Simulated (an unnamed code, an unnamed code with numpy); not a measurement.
# ZnSe (Stilleite) under biaxial strain, [001] free, part 2 of 2

How do the gap, the valleys and the masses of ZnSe (Stilleite) change in a film strained to its substrate, grown along [001]?

unnamed code; DFT r2SCAN, spin-orbit coupling, plane waves, PAW; PAW set soft_1.

So far, gap on the ground-state mesh (eV): step 2 (tight relaxation) 1.74; step 8 (band edges, strain +0.5 %) 1.71; step 10 (band edges, strain -1 %) 1.75; step 12 (band edges, strain +1 %) 1.67; step 14 (band edges, strain -1.5 %) 1.75.

## Step 17: Cell, strain -2 %

The cell differs from the one that the last finished run ended in (a 4.002 → 4.014 Å, b 4.002 → 4.014 Å, c 4.067 → 3.927 Å, α 59.5 → 60.7°, β 59.5 → 60.7°, γ 61.1 → 58.6°).

input.yaml

```yaml
crystal:
  lattice:
    - [0.0, 2.7767685495, 2.8983969209]
    - [2.7767685495, 0.0, 2.8983969209]
    - [2.7767685495, 2.7767685495, 0.0]
  atoms:
    - { symbol: Zn, position: [0.0, 0.0, 0.0] }
    - { symbol: Se, position: [0.75, 0.75, 0.75] }
kpoints:
  mp_grid: { grid: [6, 6, 6] }
hamiltonian:
  xc: r2scan
  pseudopotentials: { kind: paw_fr, paw: { folder: soft_1 } }
scf:
  occupations: { method: gaussian, width: 0.02 }
output:
  forces: true
  stress: true
  eigenvalues: true
magnetization:
  noncollinear: true
  spin_orbit: true
```

Run with:

```sh
dft run input.yaml --threads 4 --pin off --max-ram 9216MiB --backend cpu --events-out ev --progress --plain --runs-dir out
```

Wall time 28 s (4 threads of AMD EPYC (Zen 3), shared host); peak memory 0.74 GiB.

With a free strain of +2.29 %, built into this cell, the stress on the free axis is gone.

## Step 18: Band edges, strain -2 %

input.yaml, the sections that differ from step 17:

```yaml
scf:
  occupations: { method: gaussian, width: 0.01 }
  n_extra_bands: 16
output:
  eigenvalues: true
  eigenstates:
    kpoints:
      - [0.0, 0.0, 0.0]
      - [0.0, 0.003535492, 0.003535492]
      - [0.003535492, 0.0, 0.003535492]
      - [0.003690354, 0.003690354, 0.0]
      - [0.00249997, 0.00249997, 0.00499994]
      - [-0.00249997, 0.00249997, 0.0]
      - [0.002609474, 0.005109444, 0.00249997]
      - [-0.002609474, -0.000109504, 0.00249997]
      [... 98 more points cut here ...]
checkpoint:
  read: start.run
  write: ck
  compress: false
  write_wavefunctions: false
  write_every: 100000
# crystal, kpoints, hamiltonian, magnetization: as in step 17
```

Wall time 37 s (4 threads); peak memory 0.76 GiB; 2.3 min of CPU time.

Principal masses from central differences at 0.008 and 0.03 1/Å; none where several bands meet, where no mass tensor could be fitted or where the gap at the point is too small for a parabola. Band extrema:

| band | point | k1 | k2 | k3 | valleys in the zone | degeneracy | E - E_VBM (eV) | direct gap there (eV) | m1 (m_e) | m2 (m_e) | m3 (m_e) | DOS mass of one valley (m_e) | conductivity mass (m_e) | non-parabolicity (1/eV) |
| --- | --- | --- | --- | --- | --- | --- | --- | --- | --- | --- | --- | --- | --- | --- |
| conduction | Γ | 0 | 0 | 0 | 1 | 2 | 1.748 | 1.748 | 0.124 | 0.124 | 0.126 | 0.125 | 0.125 | - |
| valence | Γ | 0 | 0 | 0 | 1 | 2 | 0 | 1.748 | 0.203 | 0.203 | 0.56 | 0.285 | 0.258 | - |

The gap is 1.748 eV, +9 meV against the first member of the series.

## Step 19: Cell, strain +2 %

The cell differs from the one that the last finished run ended in (a 4.014 → 4.000 Å, b 4.014 → 4.000 Å, c 3.927 → 4.087 Å, α 60.7 → 59.3°, β 60.7 → 59.3°, γ 58.6 → 61.4°).

input.yaml, the sections that differ from step 18:

```yaml
crystal:
  lattice:
    - [0.0, 2.8901060413, 2.7659546908]
    - [2.8901060413, 0.0, 2.7659546908]
    - [2.8901060413, 2.8901060413, 0.0]
  atoms:
    - { symbol: Zn, position: [0.0, 0.0, 0.0] }
    - { symbol: Se, position: [0.75, 0.75, 0.75] }
scf:
  occupations: { method: gaussian, width: 0.02 }
output:
  forces: true
  stress: true
  eigenvalues: true
# kpoints, hamiltonian, magnetization: as in step 18
# checkpoint: removed
```

Elapsed: 15 s, on 4 threads; peak memory 0.76 GiB.

With a free strain of -2.38 %, built into this cell, the stress on the free axis is gone.

## Step 20: Band edges, strain +2 %

input.yaml, the sections that differ from step 19:

```yaml
scf:
  occupations: { method: gaussian, width: 0.01 }
  n_extra_bands: 16
output:
  eigenvalues: true
  eigenstates:
    kpoints:
      - [0.0, 0.0, 0.0]
      - [0.0, 0.003679797, 0.003679797]
      - [0.003679797, 0.0, 0.003679797]
      - [0.003521723, 0.003521723, 0.0]
      - [0.00260201, 0.00260201, 0.005204019]
      - [-0.00260201, 0.00260201, 0.0]
      - [0.002490234, 0.005092244, 0.00260201]
      - [-0.002490234, 0.000111775, 0.00260201]
      [... 98 more points cut here ...]
checkpoint:
  read: start.run
  write: ck
  compress: false
  write_wavefunctions: false
  write_every: 100000
# crystal, kpoints, hamiltonian, magnetization: as in step 19
```

The job ended after 47 s (4 threads; peak memory 0.76 GiB).

Principal masses from central differences at 0.008 and 0.03 1/Å; none where several bands meet, where no mass tensor could be fitted or where the gap at the point is too small for a parabola. Band extrema:

| band | point | k1 | k2 | k3 | valleys in the zone | degeneracy | E - E_VBM (eV) | direct gap there (eV) | m1 (m_e) | m2 (m_e) | m3 (m_e) | DOS mass of one valley (m_e) | conductivity mass (m_e) | non-parabolicity (1/eV) |
| --- | --- | --- | --- | --- | --- | --- | --- | --- | --- | --- | --- | --- | --- | --- |
| conduction | Γ | 0 | 0 | 0 | 1 | 2 | 1.605 | 1.605 | 0.119 | 0.12 | 0.12 | 0.12 | 0.12 | 0.62 |
| valence | Γ | 0 | 0 | 0 | 1 | 2 | 0 | 1.605 | 0.144 | 0.41 | 0.41 | 0.289 | 0.253 | - |

The gap is 1.605 eV, -134 meV against the first member of the series.

## Step 21: The series

This step: DFT r2SCAN, spin-orbit coupling, plane waves, PAW; PAW set soft_1 (unnamed code with numpy post-processing).

In-plane strain imposed, axis 001 free. Series, by row:

| imposed strain | strain of the first free axis | strain of the second free axis | pressure (GPa) | volume (Å³/atom) | gap (eV) | VBM | CBM | electron conductivity mass (m_e) | hole conductivity mass (m_e) | next valence level below the top (eV) |
| --- | --- | --- | --- | --- | --- | --- | --- | --- | --- | --- |
| -0.02 | 0.02293 | - | 1.16 | 22.35 | 1.748 | Γ | Γ | 0.125 | 0.258 | 0.0993 |
| -0.015 | 0.01726 | - | 0.85 | 22.45 | 1.747 | Γ | Γ | 0.124 | 0.259 | 0.0771 |
| -0.01 | 0.01151 | - | 0.56 | 22.55 | 1.746 | Γ | Γ | 0.124 | - | 0.0528 |
| -0.005 | 0.00575 | - | 0.27 | 22.65 | 1.743 | Γ | Γ | 0.123 | - | 0.0269 |
| 0 | 0 | - | -0.01 | 22.75 | 1.739 | Γ | Γ | 0.123 | 0.726 | - |
| 0.005 | -0.00575 | - | -0.28 | 22.84 | 1.706 | Γ | Γ | 0.122 | - | 0.0275 |
| 0.01 | -0.01187 | - | -0.53 | 22.93 | 1.673 | Γ | Γ | 0.121 | - | 0.0562 |
| 0.015 | -0.01783 | - | -0.78 | 23.02 | 1.639 | Γ | Γ | 0.121 | 0.255 | 0.0843 |
| 0.02 | -0.02382 | - | -1.02 | 23.1 | 1.605 | Γ | Γ | 0.12 | 0.253 | 0.1121 |

## Step 22: Results

```json
{
 "strain -2 %": "gap 1.748 eV, electron conductivity mass 0.125 mₑ",
 "strain -1.5 %": "gap 1.747 eV, electron conductivity mass 0.124 mₑ",
 "strain -1 %": "gap 1.746 eV, electron conductivity mass 0.124 mₑ",
 "strain -0.5 %": "gap 1.743 eV, electron conductivity mass 0.123 mₑ",
 "strain +0 %": "gap 1.739 eV, electron conductivity mass 0.123 mₑ",
 "strain +0.5 %": "gap 1.706 eV, electron conductivity mass 0.122 mₑ",
 "strain +1 %": "gap 1.673 eV, electron conductivity mass 0.121 mₑ",
 "strain +1.5 %": "gap 1.639 eV, electron conductivity mass 0.121 mₑ",
 "strain +2 %": "gap 1.605 eV, electron conductivity mass 0.12 mₑ"
}
```

**Reading.** Under compression the gap changes by +5 meV for each per cent of compression (line through 5 points, worst residual 1 meV). Under tension the gap changes by -67 meV for each per cent of tension (line through 5 points, worst residual 1 meV). At small strain the free axis responds with -1.16 times the imposed strain, which is −2C12/C11 in a cubic crystal. The strain splits the valence top: the next level lies 53 meV below it at -1 % and 56 meV below it at +1 %. The structure type is kept, and no dislocations or phase changes relieve the strain. Valleys keep the names that they have in the unstrained crystal. Masses in the series are curvatures where the edge is a single band and thermal averages where it is degenerate or crowded, so they are not all alike in kind. Semilocal functionals usually give gaps that are too small, and light masses that are too light along with them. The PAW files were made for PBE, whichever functional acts on the valence electrons.

[Launcher and loader lines and one remark on files are left out of these logs.]

[Logs are printed without paths, hosts, clocks, repeated set-up lines and the standing remarks that a program may print on its own settings, such as how far it seeks lower states.]

[Hosts, paths, dates, database ids (printed as entryN), source tags and the programs' standing remarks are cut or masked in the printed files.]
